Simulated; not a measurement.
# Quasi-harmonic thermodynamics of CaS (Oldhamite, Fm-3m), part 3 of 3

Wanted: α(T), C_P(T) and B(T) of CaS (Oldhamite) in the quasi-harmonic approximation.

Measurements to reproduce:
- heat capacity C_P per formula unit 47.4 J/mol/K near room temperature (given in “High-Throughput Prediction of Finite-Temperature Properties using the Quasi-Harmonic Approximation”, 2016, arXiv:1603.06924)

DFT LDA, scalar-relativistic, plane waves, PAW.

So far, isothermal bulk modulus at 298 K (GPa): step 5 (phonons on strained cells, cutoff 487.2 eV, k-mesh 8×8×8) 63.6; step 6 (k-mesh 4×4×4, q-mesh 4×4×4) 63.7.

The database entry behind the starting cell differs from later determinations by our own check (0.1 to 0.3 % short, probably kX units), so it need not match the best structure at ambient conditions.

**7. Relaxing at another setting**

The functional, the potentials or the cutoff change, so the crystal is relaxed again at the new setting.

The input, input.yaml:

```yaml
crystal:
  lattice:
    - [0.0, 2.7818840128, 2.7818840128]
    - [2.7818840128, 0.0, 2.7818840128]
    - [2.7818840128, 2.7818840128, 0.0]
  atoms:
    - { symbol: Ca, position: [0.0, 0.0, 0.0] }
    - { symbol: S, position: [0.5, 0.5, 0.5] }
kpoints:
  mp_grid: { grid: [8, 8, 8] }
hamiltonian:
  xc: lda
scf:
  occupations: { method: fixed }
output:
  forces: true
  stress: true
  eigenvalues: true
  write_density: true
  write_potential: true
  elf: true
  volumetric_format: npy
basis:
  ecutwfc: 320.0
relax:
  adjacent_minimum: "off"
  f_tol: 0.001
  max_steps: 60
  cell: { stress_tol: 0.01 }
```

Started as:

```bash
$ dft run input.yaml --threads 4 --pin off --max-ram 16384MiB --backend cpu --events-out ev --progress --plain --runs-dir out
```

Numbers of over 12 decimals in the logs are rounded to 6 here.

Log:

```text
Warning: basis.ecutwfc = 320 eV is below the records' recommended 420 eV, and the density's cutoff is lower with it unless basis.ecutrho_ratio is high enough to keep the records' density cutoff: compare with a run at a higher cutoff
[...]
Crystal: 2 atoms, lattice volume = 43.057 Å³
Basis set: ecut = 320 eV, 537 PW (Γ)
Bands: 12, of which v1, the nominal top of the filled ones, is band 8 counted from 1 (7 counted from 0)
Symmetry: 48 space group operations
[...]
k-points: 29 of 512
[...]
SCF iter   1: F=—  HF=-2646.687950 eV  |F-HF|=—  |Δ(HF+E_count)|=         —  Δρ=5.53e-3  dr2=1.39e-2  ethr=1.77e-3  ⟨swp⟩=4.5  Hψ=1956  notcnv=0  defer=19
[...]
SCF iter   6: F=-2646.683235 eV  HF=-2646.683235 eV  |F-HF|=3.33e-9  |Δ(HF+E_count)|=   4.66e-9  Δρ=3.33e-6  dr2=4.42e-9  ethr=4.35e-10  ⟨swp⟩=6.8  Hψ=2614  notcnv=0
SCF 1 converged in 6 iterations: F = -2646.683235 eV  dr2 = 4.42e-9
[...]
relax step   1: F+E_penalty+E_count = -2646.68323523 eV  Δ(F+E_penalty+E_count) = +0.000e0 eV  max|allowed force component| = 2.761e-30 eV/Å  Δτ_max = 0.0000 Å  P = +0.041 GPa  Ω = 43.057 Å³  (6 SCF iters, dr2 threshold 1.00e-7 eV, accepted)
Crystal: 2 atoms, lattice volume = 43.099 Å³
[...]
SCF iter   4: F=-2646.683073 eV  HF=-2646.683073 eV  |F-HF|=8.09e-11  |Δ(HF+E_count)|=   3.41e-9  Δρ=1.23e-6  dr2=4.91e-10  ethr=2.61e-11  ⟨swp⟩=8.2  Hψ=2196  notcnv=0
SCF 2 converged in 4 iterations: F = -2646.683073 eV  dr2 = 4.91e-10
relax step   2: F+E_penalty+E_count = -2646.68307320 eV  Δ(F+E_penalty+E_count) = +1.620e-4 eV  max|allowed force component| = 1.841e-30 eV/Å  Δτ_max = 0.0000 Å  P = -0.029 GPa  Ω = 43.099 Å³  energy of the carried Pulay correction = -1.635e-4 eV  (4 SCF iters, dr2 threshold 4.17e-9 eV, accepted)
Crystal: 2 atoms, lattice volume = 43.082 Å³
[...]
SCF iter   4: F=-2646.683143 eV  HF=-2646.683143 eV  |F-HF|=2.09e-11  |Δ(HF+E_count)|=  5.69e-10  Δρ=5.42e-7  dr2=9.80e-11  ethr=1.34e-11  ⟨swp⟩=7.1  Hψ=2047  notcnv=0
SCF 3 converged in 4 iterations: F = -2646.683143 eV  dr2 = 9.80e-11
relax step   3: F+E_penalty+E_count = -2646.68314311 eV  Δ(F+E_penalty+E_count) = -6.991e-5 eV  max|allowed force component| = 1.131e-29 eV/Å  Δτ_max = 0.0000 Å  P = -0.000 GPa  Ω = 43.082 Å³  energy of the carried Pulay correction = -9.522e-5 eV  (4 SCF iters, dr2 threshold 2.15e-9 eV, accepted)
[...]
SCF iter   7: F=-2646.683253 eV  HF=-2646.683253 eV  |F-HF|=4.55e-13  |Δ(HF+E_count)|=  1.36e-12  Δρ=2.49e-9  dr2=1.58e-15  ethr=1.00e-12  ⟨swp⟩=5.2  Hψ=2188  notcnv=0
SCF 4 converged in 7 iterations: F = -2646.683253 eV  dr2 = 1.58e-15
relax step   4: F+E_penalty+E_count = -2646.68325306 eV  Δ(F+E_penalty+E_count) = -1.100e-4 eV  max|allowed force component| = 1.275e-29 eV/Å  Δτ_max = 0.0000 Å  P = +0.003 GPa  Ω = 43.082 Å³  stress off target by 2.54e-3 GPa  SCF on the basis re-selected at this cell (its energy is not comparable with the rows above)  (7 SCF iters)
[...]
SCF converged after 7 iterations
Free energy (F): -2646.683253 eV
[...]
Internal energy: -2646.683253 eV  (E = F + TS)
E sigma→0 (E₀):  -2646.683253 eV
Fermi energy:    6.488486 eV
[...]
--- Stress (GPa, compression-positive) ---
        0.002540      -0.000000      -0.000000
       -0.000000       0.002540      -0.000000
       -0.000000      -0.000000       0.002540
  P = ⅓ Tr σ = 0.0025 GPa (0.025 kbar)
--- Band table (eV; the first three rows and the last of 29) ---
  k-point 0: bands = [... 4 lower, -5.0514, 6.4885, 6.4885, 6.4885, 10.4318, 10.4318, 10.4318, 10.8140]
  k-point 1: bands = [... 4 lower, -4.9208, 5.7539, 6.2184, 6.2184, 10.4714, 10.6835, 10.6835, 11.6005]
  k-point 2: bands = [... 4 lower, -4.5868, 4.4712, 5.7028, 5.7028, 10.6195, 11.3230, 11.3230, 12.7439]
  k-point 28: bands = [... 4 lower, -4.1804, 4.5334, 4.5334, 4.7493, 11.2008, 11.2008, 12.5156, 13.0691]
--- Relaxed structure (3 steps of the walk, 3 accepted, 1 SCFs on fresh bases) ---
[...]
cell:  # Å, volume = 43.0816 Å³
    - [0, 2.782407, 2.782407]
    - [2.782407, 0, 2.782407]
    - [2.782407, 2.782407, 0]
  atoms:
    - { symbol: Ca, position: [0, 0, 0] }
    - { symbol: S, position: [0.500000, 0.500000, 0.500000] }
```

Wall time 1.1 s (4 threads of Arm Neoverse V1, shared host); peak memory 0.28 GiB; 3.3 s of CPU time.

Little changed from the start: no atom moved by 0.005 Å and no cell edge by 0.1 %.

This step gave:

| Item | Value |
| --- | --- |
| pressure | 0.002540 GPa |
| gap on the k-mesh | 1.979 eV |
| volume per atom | 21.54 Å³ |

Valence density in the ac plane of the conventional cell at fractional y = 0.000, with atoms of Ca and S within 0.2 Å of it. It is the smooth field of the valence electrons, not physical close to the nuclei.

Ten even steps from '_' (0.1 e/Å³) to '@' (6.4 e/Å³), each cell a mean:
```
%%==..____....__....______::##
--..________......__________::
______________________________
______________________________
______________..______________
....________--++==..______....
__....____..**@@%%--______....
......____..++%%##::______....
....________..--::__________..
______________________________
______________________________
..____________________________
++::________........______..==
@@++..____....__....______--%%
```
Columns run along a (5.6 Å), rows up along c (5.6 Å), edges of the conventional cell, whose origin can differ from the input's. Atoms in or near the plane, at fractional coordinates: Ca at (0.00, 0.00), Ca at (0.50, 0.50), S at (0.50, 0.00), S at (0.00, 0.50).

ELF in the ac plane of the conventional cell at fractional y = 0.000, with atoms of Ca and S within 0.2 Å of it. It is the smooth field of the valence electrons, not physical close to the nuclei.

Ten even steps from '0' (0.06) to '9' (0.84), each cell a mean:
```
995179735993289
972069999982058
210036888751002
543101222100245
998400354102799
799604999713998
169616999933993
389616999823994
999502798403899
886300121001578
221013455420112
530048999961014
984169978982179
996179603993399
```
Columns run along a (5.6 Å), rows up along c (5.6 Å), edges of the conventional cell, whose origin can differ from the input's. Atoms in or near the plane, at fractional coordinates: Ca at (0.00, 0.00), Ca at (0.50, 0.50), S at (0.50, 0.00), S at (0.00, 0.50).

Electrostatic potential energy in the ac plane of the conventional cell at fractional y = 0.000, with atoms of Ca and S within 0.2 Å of it. With pseudopotentials it is smooth inside the atoms' cores, unlike the true potential.

Values in eV, 14 rows by 15 columns, each cell a mean:
```
-53 -36  -8   5   7  -5 -28 -26 -29 -17   4   7   0 -23 -49
-25 -13   1   7   9   5  -9 -20 -15   0   8   8   4  -6 -21
  1   4   7   9  10   9   7   4   5   8  10  10   8   5   2
  7   8   9  10  10   9   7   6   6   8   9  10  10   9   7
 -2   3   8  10   8   5  -2  -7  -4   2   7   9   9   6   0
-28 -18   2   8   6  -4 -24 -40 -33 -12   3   8   6  -9 -26
-22 -29  -7   7   4 -12 -44 -56 -53 -26  -1   7   2 -22 -26
-26 -27  -4   7   5 -10 -38 -53 -48 -21   0   7   4 -18 -29
-19  -8   5   9   7   0 -14 -25 -20  -5   5   9   8  -1 -16
  4   7   9  10   9   7   3   1   2   5   8  10  10   8   5
  6   7   9  10  10   9   8   7   7   9  10  10   9   8   6
 -7  -1   5   9  10   8   3  -2   0   6  10   9   7   2  -5
-39 -23  -3   6   8   1 -19 -28 -25  -8   7   8   2 -13 -34
-56 -42 -11   5   6  -8 -29 -21 -27 -20   3   7  -2 -27 -54
```
Columns run along a (5.6 Å; values clipped at the 3rd and 97th percentile), rows up along c (5.6 Å), edges of the conventional cell, whose origin can differ from the input's. Atoms in or near the plane, at fractional coordinates: Ca at (0.00, 0.00), Ca at (0.50, 0.50), S at (0.50, 0.00), S at (0.00, 0.50).

The residual pressure is 0.0025 GPa, small enough for phonons.

**8. Phonons on strained cells, cutoff 320 eV, q-mesh 4×4×4**

Thermal expansion follows from how the free energy of the vibrations (and of the electrons in a metal) changes with strain, so the program makes strained cells, their phonons and a fit in one run.

input.yaml, the sections that differ from step 7:

```yaml
crystal:
  lattice:
    - [0.0, 2.7824068939, 2.7824068939]
    - [2.7824068939, 0.0, 2.7824068939]
    - [2.7824068939, 2.7824068939, 0.0]
  atoms:
    - { symbol: Ca, position: [0.0, 0.0, 0.0] }
    - { symbol: S, position: [0.5, 0.5, 0.5] }
output:
  eigenvalues: true
phonons:
  method: dfpt
  qmesh: [4, 4, 4]
  temperatures: { t_max: 800.0, t_step: 50 }
  thermal_expansion: {}
# kpoints, hamiltonian, scf, basis: as in step 7
# relax: removed
```

Log:

```text
[...]
Warning: basis.ecutrho_ratio = 4 (ecutrho = 1280 eV) is below the records' recommended 1680 eV
[...]
Crystal: 2 atoms, lattice volume = 43.082 Å³
Basis set: ecut = 320 eV, 537 PW (Γ), exchange–correlation on 48×48×48 points (8 copies of the dense FFT grid, shifted against one another)
[...]
800.00    3.98325    3.98325    3.98325    44.6888 |   16.55   16.55   16.55   49.64 |   45.91 |    52.313    49.331 |    56.19    59.59
[...]
vibrations' free energy: its fit passes through its cells
  the electrons' free energy at temperature is not in it: every band gap is over 0.83 eV
  free energies summed between the sampled wave vectors
[...]
band gaps on the cells' k-points are 1.892 to 2.164 eV
[key lines of the parts left out:]
SCF converged after 8 iterations
Free energy (F): -2646.683256 eV
Fermi energy:    6.488487 eV
P = ⅓ Tr σ = 0.0026 GPa (0.026 kbar)
```

Wall time 3.2 min (4 threads); peak memory 0.79 GiB.

Strained cells of the study; zero-point energy where phonons were solved; the pressures are stresses at a fixed cutoff and can carry an offset from the finite basis. Expansion cells, by row:

```tsv
cell	|a| (Å)	|b| (Å)	|c| (Å)	V (Å³/atom)	E - E_lowest (meV/atom)	pressure, compression positive (GPa)	gap (eV)	zero-point energy (meV/atom)
1	3.935	3.935	3.935	21.54	0	-0.625	1.979	-
2	3.966	3.966	3.966	22.06	2.487	-2.137	2.042	-
3	3.904	3.904	3.904	21.03	2.641	1.052	1.91	-
4	3.935	3.935	3.935	21.55	0.031	-0.65	1.98	38.62
5	3.955	3.955	3.955	21.87	1.104	-1.617	2.019	37.74
6	3.978	3.978	3.978	22.26	4.767	-2.668	2.065	36.72
7	4	4	4	22.62	10.53	-3.576	2.107	35.78
8	3.896	3.896	3.896	20.91	4.147	1.469	1.892	-
9	3.916	3.916	3.916	21.23	1.111	0.372	1.937	-
10	4.032	4.032	4.032	23.17	23.05	-4.806	2.164	-
```

Changing the k-mesh (4×4×4 → 8×8×8) and the cutoff (487.2 → 320 eV) takes the volume expansion at 298 K from 39.7 to 40.1 × 10⁻⁶/K and B_T from 63.7 to 63.3 GPa.

**9. The quasi-harmonic study, cutoff 487.2 eV, k-mesh 8×8×8**

Thermal expansion follows from how the free energy of the vibrations (and of the electrons in a metal) changes with strain, so the program makes strained cells, their phonons and a fit in one run.

input.yaml, the sections that differ from step 8:

```yaml
crystal:
  lattice:
    - [0.0, 2.7818840128, 2.7818840128]
    - [2.7818840128, 0.0, 2.7818840128]
    - [2.7818840128, 2.7818840128, 0.0]
  atoms:
    - { symbol: Ca, position: [0.0, 0.0, 0.0] }
    - { symbol: S, position: [0.5, 0.5, 0.5] }
phonons:
  method: fd
  qmesh: [4, 4, 4]
  temperatures: { t_max: 800.0, t_step: 50 }
  thermal_expansion: {}
# kpoints, hamiltonian, scf, output: as in step 8
# basis: removed
```

Log:

```text
[...]
Crystal: 2 atoms, lattice volume = 43.057 Å³
Basis set: ecut = 487.2 eV, 1067 PW (Γ)
Bands: 12, of which v1, the nominal top of the filled ones, is band 8 counted from 1 (7 counted from 0)
Symmetry: 48 space group operations
[...]
k-points: 29 of 512
[...]
800.00    3.98239    3.98239    3.98239    44.6598 |   16.46   16.46   16.46   49.37 |   45.63 |    52.288    49.329 |    56.42    59.80
[...]
vibrations' free energy: its fit passes through its cells
  the electrons' free energy at temperature is not in it: every band gap is over 0.83 eV
  free energies summed between the sampled wave vectors
[...]
band gaps on the cells' k-points are 1.887 to 2.157 eV
[key lines of the parts left out:]
SCF converged after 8 iterations
Free energy (F): -2646.700706 eV
Fermi energy:    6.494350 eV
P = ⅓ Tr σ = 0.0087 GPa (0.087 kbar)
```

It took 11 min on 4 threads; peak memory 0.92 GiB; 41 min of CPU time.

Strained cells of the study; zero-point energy where phonons were solved; the pressures are stresses at a fixed cutoff and can carry an offset from the finite basis. Expansion cells, by row:

```tsv
cell	|a| (Å)	|b| (Å)	|c| (Å)	V (Å³/atom)	E - E_lowest (meV/atom)	pressure, compression positive (GPa)	gap (eV)	zero-point energy (meV/atom)
1	3.934	3.934	3.934	21.53	0	0.002	1.973	-
2	3.966	3.966	3.966	22.05	2.524	-1.536	2.038	-
3	3.903	3.903	3.903	21.02	2.669	1.701	1.904	-
4	3.935	3.935	3.935	21.54	0	-0.021	1.974	38.67
5	3.954	3.954	3.954	21.86	1.034	-1	2.015	37.79
6	3.977	3.977	3.977	22.24	4.671	-2.057	2.06	36.78
7	3.999	3.999	3.999	22.6	10.35	-2.974	2.101	35.85
8	3.896	3.896	3.896	20.9	4.099	2.13	1.887	-
9	3.915	3.915	3.915	21.22	1	1.022	1.932	-
10	4.031	4.031	4.031	23.15	22.64	-4.219	2.157	-
```

Changing the cutoff (320 → 487.2 eV) and the phonon method (dfpt → fd) takes the volume expansion at 298 K from 40.1 to 39.8 × 10⁻⁶/K and B_T from 63.3 to 63.6 GPa.

**10. Side by side**

Times are for 4 threads of Arm Neoverse V1, shared host. The series side by side:

```tsv
no.	functional	cutoff (eV)	k-mesh	q-mesh	method	pressure (GPa)	volume expansion coefficient at 298 K (1e-6/K)	C_P at 298 K (J/mol-atom/K)	isothermal bulk modulus at 298 K (GPa)	time	memory (GiB)
1	lda	487.2	8×8×8	2×2×2	dfpt	0	39.94	23.32	63.62	71 s	0.60
2	lda	487.2	4×4×4	4×4×4	dfpt	0	39.7	23.34	63.65	76 s	0.51
3	lda	320	8×8×8	4×4×4	dfpt	0	40.09	23.32	63.26	3.2 min	0.79
4	lda	487.2	8×8×8	4×4×4	fd	0	39.83	23.31	63.58	11 min	0.92
```

The runs together, line volume. The expansion coefficient, volume by temperature; values in 1e-6/K:

```tsv
temperature (K)	lda, 487.2, 8×8×8, 2×2×2, dfpt, 0	lda, 487.2, 4×4×4, 4×4×4, dfpt, 0	lda, 320, 8×8×8, 4×4×4, dfpt, 0	lda, 487.2, 8×8×8, 4×4×4, fd, 0
0	0	0	0	0
50	4.72	4.75	4.68	4.65
100	20.1	20.1	20.1	20.0
150	29.8	29.7	29.9	29.7
200	35.0	34.8	35.1	34.9
250	38.0	37.8	38.1	37.9
298	39.9	39.7	40.1	39.8
300	40	39.8	40.1	39.9
350	41.5	41.2	41.6	41.4
400	42.6	42.4	42.8	42.5
450	43.6	43.4	43.8	43.6
500	44.5	44.3	44.8	44.5
550	45.4	45.2	45.6	45.3
600	46.2	46.0	46.4	46.1
650	47.0	46.9	47.2	47.0
700	47.7	47.7	48.0	47.8
750	48.5	48.5	48.8	48.5
800	49.3	49.4	49.6	49.4
```

The runs together, line C_P. The heat capacity, C_P by temperature; values in J/mol-atom/K:

```tsv
temperature (K)	lda, 487.2, 8×8×8, 2×2×2, dfpt, 0	lda, 487.2, 4×4×4, 4×4×4, dfpt, 0	lda, 320, 8×8×8, 4×4×4, dfpt, 0	lda, 487.2, 8×8×8, 4×4×4, fd, 0
0	0	0	0	0
50	3.64	3.77	3.69	3.69
100	12.9	13.0	12.9	12.9
150	18.2	18.3	18.2	18.2
200	20.9	21.0	20.9	20.9
250	22.4	22.5	22.4	22.4
298	23.3	23.3	23.3	23.3
300	23.3	23.4	23.3	23.3
350	24.0	24.0	24.0	23.9
400	24.4	24.4	24.4	24.4
450	24.7	24.7	24.7	24.7
500	25.0	25.0	25.0	25.0
550	25.2	25.2	25.2	25.2
600	25.5	25.5	25.5	25.4
650	25.6	25.6	25.6	25.6
700	25.8	25.8	25.8	25.8
750	26.0	26.0	26.0	26.0
800	26.1	26.1	26.2	26.1
```

**11. Results**

```
settings of these figures                        : LDA, 487.2 eV, k 8×8×8, q 4×4×4
volume expansion coefficient at 298 K            : 39.83 1e-6/K
C_P at 298 K                                     : 23.31 J/mol-atom/K
entropy at 298 K                                 : 27.60 J/mol-atom/K
isothermal bulk modulus at 298 K                 : 63.58 GPa
Grüneisen parameter at 298 K                     : 1.453
volume at 298 K                                  : 21.83 Å³/atom
principal linear expansion coefficients at 298 K : 13.28, 13.28, 13.28 1e-6/K
```

**Reading.** Near room temperature CaS (Oldhamite) expands by 39.8 × 10⁻⁶/K in volume by LDA, with C_P = 23.3 J/(mol K) per mole of atoms and B_T = 63.6 GPa. C_P at room temperature is 93 % of the classical 3R an atom. A measured heat capacity per formula unit near room temperature is 47.4 J/mol/K (arXiv:1603.06924); the calculated 46.6 J/mol/K differs by -2 %. Changing the q-mesh, k-mesh, cutoff and phonon method moves the volume expansion at 298 K between 39.7 and 40.1 × 10⁻⁶/K, while the CPU time spans a factor of 9.8. The PAW files were made for PBE and are used here under another functional, for which the program regenerates the frozen cores. The cell of these runs is 6 % smaller in volume than the database cell; frequencies and all that rests on them shift with it.

[Logs are printed without paths, hosts, clocks, repeated set-up lines and the standing remarks that a program may print on its own settings, such as how far it seeks lower states.]

[Hosts, paths, dates, database ids (printed as entryN), source tags and the programs' standing remarks are cut or masked in the printed files.]

[A step with changed settings may run another functional than the one named; its input shows which.]
